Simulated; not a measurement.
The system is GdSi3Ir, space group I4mm.

The structure is tetragonal, space group I4mm (No. 107). The conventional cell has a = 4.212 Å, b = 4.212 Å, c = 9.827 Å, α = 90.00°, β = 90.00°, γ = 90.00°. Nearest to Gd lie 12 Si at 3.09 to 3.35 Å and 5 Ir at 3.34 to 3.40 Å. Si has 1 Ir at 2.35 Å and 4 Si at 2.57 Å and 4 Gd at 3.09 Å nearest. Nearest to Si lie 2 Ir at 2.37 Å and 6 Si at 2.57 to 2.98 Å and 4 Gd at 3.12 to 3.35 Å. Ir has 5 Si at 2.35 to 2.37 Å and 5 Gd at 3.34 to 3.40 Å nearest. Farther neighbours are not listed.

```cif
data_structure
_symmetry_space_group_name_H-M 'P 1'
_symmetry_Int_Tables_number 1
_cell_length_a 11.4912
_cell_length_b 9.8270
_cell_length_c 4.2117
_cell_angle_alpha 90.000
_cell_angle_beta 68.499
_cell_angle_gamma 31.221
_cell_volume 174.32
loop_
_atom_site_label
_atom_site_type_symbol
_atom_site_fract_x
_atom_site_fract_y
_atom_site_fract_z
_atom_site_occupancy
Gd1 Gd 0.00000 0.00066 0.00000 1
Gd2 Gd 0.50000 0.00066 0.00000 1
Si3 Si 0.00000 0.58482 0.00000 1
Si4 Si 0.50000 0.58482 0.00000 1
Si5 Si 0.50000 0.73494 0.50000 1
Si6 Si 0.00000 0.73494 0.50000 1
Si7 Si 0.00000 0.23494 0.50000 1
Si8 Si 0.50000 0.23494 0.50000 1
Ir9 Ir 0.00000 0.34615 0.00000 1
Ir10 Ir 0.50000 0.34615 0.00000 1
```

Level of theory: LDA with U = 3.6 eV on Gd f; plane-wave spin-polarised DFT, collinear, default PAW files, self-consistent single point. Settings: cutoff 420 eV, 8×16×16 k-mesh, Fermi-Dirac occupations, smearing width 0.15 eV, initial order antiferro q=(1/2,1/2,1/2) +-, supercell matrix ([2, 0, 0], [1, 1, 0], [1, 0, 1]), start orbitals atoms, PAW set soft 2, starting moments 7 -7 0 0 0 0 0 0 0 0 μB. Functional: LDA with U = 3.6 eV on Gd f. The cell is a computed entry of a database, at its computed volume; whether it is the phase that this substance takes at low temperature was not checked, so the results belong to this structure alone. The 4f shell is half filled, so it carries no orbital moment to first order.

Question: What does the calculation give for the site moment?

By Hund's rule a half-filled 4f shell holds seven parallel spins, so Gd carries about 7 μB. Opposed moments of equal size cancel, so the cell has no net moment. Symmetry leaves 4 kinds of site among the 10 atoms, and equivalent atoms carry values of equal size. Of the site moment by atom, the largest in size is 7.04 μB, on Gd1.

Site moment by atom:

```
atom  site moment (μB)
 Gd1              7.04
 Gd2             -7.04
 Si3              0.01
 Si4             -0.01
 Si5             -0.01
 Si6              0.01
 Si7             -0.01
 Si8              0.01
 Ir9              0.01
Ir10             -0.01
```

Cost of the run (SCF, LDA+U, spin-polarised, GdSi3Ir, 10 atoms, k-mesh 8×16×16, cutoff 420 eV): 97 s of wall time on 4 threads of Arm Neoverse V2, shared host.

[Logs and program files are shortened in this print: banners, set-up blocks, solver, clock and traceback lines can be left out without a mark of their own.]

[Logs are printed without paths, hosts, clocks, repeated set-up lines and the standing remarks that a program may print on its own settings, such as how far it seeks lower states.]

[Hosts, paths, dates, database ids (printed as entryN), source tags and the programs' standing remarks are cut or masked in the printed files.]

[Where a cell is said to come from a database of computed structures, the database is the Materials Project.]
